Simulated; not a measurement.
# GaN (P6_3mc): V_Ga-H, q = −2, part 2 of 2

Aim: the structure, spin and electronic states of V_Ga-H in GaN (P6_3mc) with charge −2. The model is a cell of 72 host atoms with 1 Ga taken out and 1 H put in.

Plane-wave PAW DFT, r2SCAN; relaxation and single points of a defect supercell at fixed charge in a uniform background.

So far. Step 2 (Relaxing the atoms, r2SCAN): Neighbours of the added atoms: H72: N42 1.03, Ga41 2.44, Ga40 2.48 Å.

**3. Single point**

Level of this step: plane-wave PAW DFT, r2SCAN; single point of a charged defect supercell on the structure relaxed with r2SCAN; PAW set soft_1.

The relaxed structure is kept and the sampling changed to a 2×2×2 shifted mesh. This run also reports how far each state near the gap is spread, and the spin density at the nuclei.

The sampling is now a 2×2×2 shifted mesh.

qm2_M2.point/input.yaml

```yaml
crystal:
  checkpoint: "../qm2_M2.relax.run"
  host: checkpoint
total_charge: -2
basis:
  ecutwfc: 500
  xc_grid: 2
hamiltonian:
  xc: r2scan
  pseudopotentials: { kind: paw, paw: { folder: soft_1 } }
kpoints:
  mp_grid: { grid: [2, 2, 2], shift: [0.5, 0.5, 0.5] }
magnetization:
  spin_polarized: true
  initial_magnetization: 2
  spin_locking: { lock_magnetization: hard }
scf:
  occupations: { method: fermi_dirac, width: 0.01 }
  max_iter: 80
output:
  forces: true
  eigenvalues: true
  charged_corrections:
    epsilon: [5.83, 5.83, 6.02]
    static_epsilon: [10.1, 10.1, 11.19]
    defect_position: [0.444444, 0.555556, 0.499553]
  eigenstates: { localisation: true }
  populations: true
  efg: {}
checkpoint:
  read: "../qm2_M2.relax.run"
  write: "../qm2_M2.point.run"
  compress: false
  write_wavefunctions: false
  write_every: 100000
```

Launch:

```sh
dft run input.yaml --threads 4 --pin off --max-ram 15073MiB --backend cpu --events-out ev --progress --plain --runs-dir out
```

Numbers of over 12 decimals in the logs are rounded to 6 here.

What it wrote:

```text
[...]
crystal.checkpoint: the structure is that of <dir>, a `relax` run, at its step 10: its result, under r2scan at a charge of -2 e; 72 atoms read, 0 with a starting moment; crystal.structure_sha256 for this input is
[...]
Crystal: 72 atoms, lattice volume = 818.845 Å³
Basis set: ecut = 500 eV, 20899 PW (Γ), exchange–correlation on 144×144×160 points (8 copies of the dense FFT grid, shifted against one another)
Bands: 392, of which v1, the nominal top of the filled ones, is band 319 counted from 1 (318 counted from 0)
Symmetry: 1 space group operations
[...]
k-points: 4 of 8 (time reversal used)
[...]
Stability of the state it starts from, as read at its close in the collinear treatment: not read, because the mixer in use, unlike msr1, does not test its closes by its own steps (another_mixer); its run was given moments
Starting moments: Σ|m| = 2 μB on 72 of 72 sites; this step starts from the density that it was given
[...]
SCF iter  13: F=-146548.202498 eV  HF=-146548.202498 eV  |F-HF|=1.16e-9  |Δ(HF+E_count)|=   1.44e-8  Δρ=1.12e-6 (↑9.47e-7 ↓1.12e-6)  dr2=1.96e-8  dr2_τ=1.91e-10  dr2_m=8.56e-10  M=2.000 μB ∫|m|=2.153 μB  ethr=1.57e-11  ⟨swp⟩=4.0  Hψ=8135  notcnv=0
SCF 1 converged in 13 iterations: F = -146548.202498 eV  dr2 = 1.96e-8
[...]
this state was not tested for a lower state beside it, because the mixer in use, unlike msr1, does not test its closes by its own steps (another_mixer; see scf.mixing.algorithm and scf.lower_state_search)
SCF converged after 13 iterations
Magnetization: 2.0000 μB (320.0000 up, 318.0000 down)
Absolute magnetization: 2.1208 μB (∫|ρ↑−ρ↓|, with the PAW one-centre terms)
[...]
Per-site moments (μB) at R_I (Å): [(0.00220646, 0.801294), (0.00187394, 0.774544), (0.016534, 0.800369), [... 69 left out ...]
Free energy (F): -146548.202498 eV
[...]
Internal energy: -146548.202498 eV  (E = F + TS)
E sigma→0 (E₀):  -146548.202498 eV
Entropy (-TS):   -0.000000 eV (-0.000 meV/atom)
Fermi energy:    11.525167 (↑ 13.387827, ↓ 9.863641) eV
[...]
--- Forces (eV/Å), atoms counted from 1 ---
  atom   1  Ga     0.00536916     0.01539520     0.00469330
  atom   2  Ga     0.04112307    -0.04449791     0.03451508
  [... 7 atoms left out ...]
  atom  10  Ga    -0.02854502     0.00583404     0.02108995
  atom  11  N     -0.05321988    -0.01879696    -0.00534589
  [... 1 atom left out ...]
  atom  13  Ga     0.00738839     0.02409740     0.00922918
  [... 20 atoms left out ...]
  atom  34  N      0.04755825    -0.03406171    -0.03540495
  [... 1 atom left out ...]
  atom  36  Ga    -0.00621169     0.00295762    -0.00360645
  [... 2 atoms left out ...]
  atom  39  N     -0.04016285     0.00086350     0.06164117
  [... 2 atoms left out ...]
  atom  42  N      0.00121213    -0.05833371     0.02738831
  [... 1 atom left out ...]
  atom  44  Ga    -0.02058159    -0.00063102    -0.00964313
  [... 27 atoms left out ...]
  atom  72  H      0.04152207     0.10804410    -0.01692650
  max |Σ_I F_I| component: 4.83e-3 eV/Å
--- PAW observables at the nuclei: V_zz in 10²¹ V/m², potentials from the cell's mean, atoms counted from 1 ---
  [... 2 lines on atoms farther from the defect left out ...]
  atom   2  Ga V_zz =    -5.483397   η = 0.1415   by run symmetry: allowed
            electrostatic potential = -4135.102246 V   contact ρ = 191346.213461 e/Å³   contact ρ_s (e/Å³): all electrons +0.311995, valence +0.308380
  [... 14 lines on atoms farther from the defect left out ...]
  atom  10  Ga V_zz =    -5.291216   η = 0.2595   by run symmetry: allowed
[...]
atom  11  N  V_zz =    -1.633986   η = 0.2861   by run symmetry: allowed
[...]
atom  13  Ga V_zz =    -6.276238   η = 0.3236   by run symmetry: allowed
[...]
atom  34  N  V_zz =    +3.535858   η = 0.1301   by run symmetry: allowed
[...]
atom  36  Ga V_zz =    -6.260294   η = 0.2023   by run symmetry: allowed
[...]
atom  39  N  V_zz =    -3.359033   η = 0.0598   by run symmetry: allowed
[...]
atom  42  N  V_zz =    +1.905084   η = 0.0857   by run symmetry: allowed
[...]
atom  44  Ga V_zz =    -6.076981   η = 0.0835   by run symmetry: allowed
[...]
atom  72  H  V_zz =    +3.125676   η = 0.0110   by run symmetry: allowed
[...]
F Makov-Payne    = n/a  (the rows are of the electrons' constant alone; dft place-levels tells what screens the charge)
[...]
--- Band table (eV; the first three rows and the last of 8) ---
[...]
[... further k-points left out ...]
--- Löwdin populations: 72 sites ---
  site symbol       q [e]    m [muB]
     0     Ga     12.1800     0.0117
     1     Ga     12.1770    -0.0001
  [... 7 atoms left out ...]
     9     Ga     12.1847    -0.0049
    10      N      5.8100     0.2623
  [... 1 atom left out ...]
    12     Ga     12.1821     0.0064
  [... 20 atoms left out ...]
    33      N      5.6920     0.5940
  [... 1 atom left out ...]
    35     Ga     12.1845     0.0048
  [... 2 atoms left out ...]
    38      N      5.8589     0.0931
  [... 2 atoms left out ...]
    41      N      5.7912     0.0159
  [... 1 atom left out ...]
    43     Ga     12.1916     0.0069
  [... 27 atoms left out ...]
    71      H      0.6829    -0.0010
  spilling = 0.001878 (of n_electrons = 638.000000)
```

Wall time 6.8 min (4 threads of Arm Neoverse V2, shared host); peak memory 7.9 GiB; 26 min of CPU time.

In the SCF lines HF is the Harris–Foulkes energy and dr2 the Hartree energy of the density residual, in eV; the loop may stop once dr2 is under the threshold and the program's other checks hold. Hψ counts applications of the Hamiltonian.

Under r2SCAN at a 2×2×2 shifted mesh the largest force component on this structure is 0.11 eV/Å, so it isn't at rest in these settings.

States next to the filling edge at the first k-point, on the run's own zero (eigenstates.tsv). The participation number counts the atoms that a state is spread over, of 72; bands count from 0.

```tsv
spin	band	energy (eV)	occupation	participation	largest share on	share
down	312	8.586	1.00	45.3	N32	0.04
down	313	8.614	1.00	37.6	N39	0.06
down	314	8.760	1.00	41.7	N11	0.06
down	315	8.852	1.00	42.1	N39	0.05
down	316	9.101	1.00	10.0	N11	0.23
down	317	9.675	1.00	5.0	N39	0.38
down	318	10.054	0.00	4.0	N34	0.46
down	319	13.100	0.00	68.1	N24	0.02
down	320	13.854	0.00	60.6	N62	0.03
down	321	13.942	0.00	60.5	N35	0.03
down	322	14.129	0.00	64.3	Ga25	0.02
up	314	8.575	1.00	40.7	N39	0.06
up	315	8.707	1.00	39.1	N11	0.08
up	316	8.815	1.00	37.2	N11	0.09
up	317	8.998	1.00	8.8	N11	0.30
up	318	9.404	1.00	3.6	N39	0.51
up	319	13.023	1.00	68.2	N24	0.02
up	320	13.777	0.00	60.1	N62	0.02
up	321	13.863	0.00	60.0	N35	0.03
up	322	14.081	0.00	63.7	Ga25	0.02
up	323	14.118	0.00	62.5	Ga69	0.02
up	324	14.224	0.00	66.2	N4	0.02
```

Under r2SCAN at the first k-point of a 2×2×2 shifted mesh, the highest filled state is spin up, spread over 68 of 72 atoms, and the lowest empty one, 2.97 eV below it, is spin down, spread over 4 of 72 atoms.

Valence electrons by atom (Löwdin), nearest atoms first, with the excess over far atoms of the same element, which can also hold differences between inequivalent host sites (the log counts sites from 0):

```tsv
atom	distance from the centre (Å)	electrons	excess
H72	0.96	0.683	-
N42	1.99	5.791	-0.044
N39	2.03	5.859	0.024
N11	2.08	5.810	-0.025
N34	2.14	5.692	-0.143
Ga13	3.11	12.182	0.004
Ga36	3.14	12.184	0.006
Ga10	3.14	12.185	0.006
```

The largest moments in the atoms' spheres: N34 0.42, N11 0.19, N58 0.09, N39 0.07, N27 0.04, N35 0.03 μB.

Contact couplings A = (2/3) μ0 ge μB gN μN ρs / (2S h), for each element's most abundant magnetic isotope:

```tsv
atom	isotope	distance from the centre (Å)	contact spin density (e/Å³)	A (MHz)
Ga64	69Ga	4.50	0.851	67.8
Ga53	69Ga	7.56	0.841	67.1
Ga48	69Ga	5.50	0.824	65.7
Ga25	69Ga	5.51	0.807	64.3
Ga17	69Ga	4.49	0.802	64.0
Ga22	69Ga	7.56	0.797	63.6
Ga68	69Ga	4.50	0.794	63.3
Ga1	69Ga	4.50	0.769	61.3
Ga21	69Ga	4.49	0.766	61.0
Ga5	69Ga	4.49	0.749	59.7
```

From the caveats of place-levels on the r2SCAN run of this state at a 2×2×2 shifted mesh, each cut to its opening words:

- charge −2 (2 μB): it parts from the run at its places by a charge that spreads by about 3.5 Å along one vector (1.8 Å or more is wide), by its potential at epsilon [5.83, 5.83, [...]
- charge −2 (2 μB): its moments are held at its close (magnetization.spin_locking), by a field of 1.498 eV a Bohr magneton, and its energy and levels are of the state that this [...]
- charge −2 (2 μB): flagged: stability check not made

**4. Outcome**

```yaml
charge: −2
total_moment: 2.00 μB, locked in the input
energy_over_the_lowest_state_of_this_charge_uncorrected: 2.77 eV
energy_gained_in_the_first_finished_relaxation_of_this_state_as_set_up: 2.07 eV, from the start as set up
largest_displacement_from_the_places_given_at_the_start: 0.19 Å
atoms_nearest_to_the_centre: H 0.96, N 1.99, N 2.03, N 2.08, N 2.14, Ga 3.11, Ga 3.14, Ga 3.14, Ga 3.15, Ga 3.15, Ga 3.16 Å
highest_filled_state_at_the_first_k_point: spin up, spread over 68 of 72 atoms
lowest_empty_state_at_the_first_k_point: 2.97 eV below it, spin down, spread over 4 of 72 atoms
largest_moment_in_an_atom_s_sphere: 0.42 μB on N34
```

**Reading.** At charge −2 the cell relaxes by 2.07 eV from its start (a figure that depends in part on that start) in its first finished relaxation; after the last one (r2SCAN) atoms stand up to 0.19 Å from the places given at the start; at the first k-point the highest filled state is spread over 68 of 72 atoms and the lowest empty one lies 2.97 eV below it. place-levels (r2SCAN) holds charge −2 at 0 μB (lowest) and 2 μB (2.64 eV over the lowest), and puts (−1/−2) at 1.38 eV above the valence top, with a gap of 2.35 eV. Another run of this charge, with another spin or start, lies 2.77 eV lower under r2SCAN at a 2×2×2 shifted mesh, so this is not the ground state. The energy fell by 2.068 eV from the randomly displaced start; against the sites as typed, N34 ends farthest off, by 0.19 Å, once the mean shift is taken out. What this leaves open: r2SCAN makes the gap too small and tends to spread out bound carriers; force components of up to 0.11 eV/Å remain in a run at the final settings.

[Logs are printed without paths, hosts, clocks, repeated set-up lines and the standing remarks that a program may print on its own settings, such as how far it seeks lower states.]

[Hosts, paths, dates, database ids (printed as entryN), source tags and the programs' standing remarks are cut or masked in the printed files.]

[A defect's name tells the site on which it was built; relaxed atoms can leave that site.]

[For some hosts the program warned that the k-mesh of the response run may be too coarse for force constants and the static dielectric constant; such warnings are not shown here.]
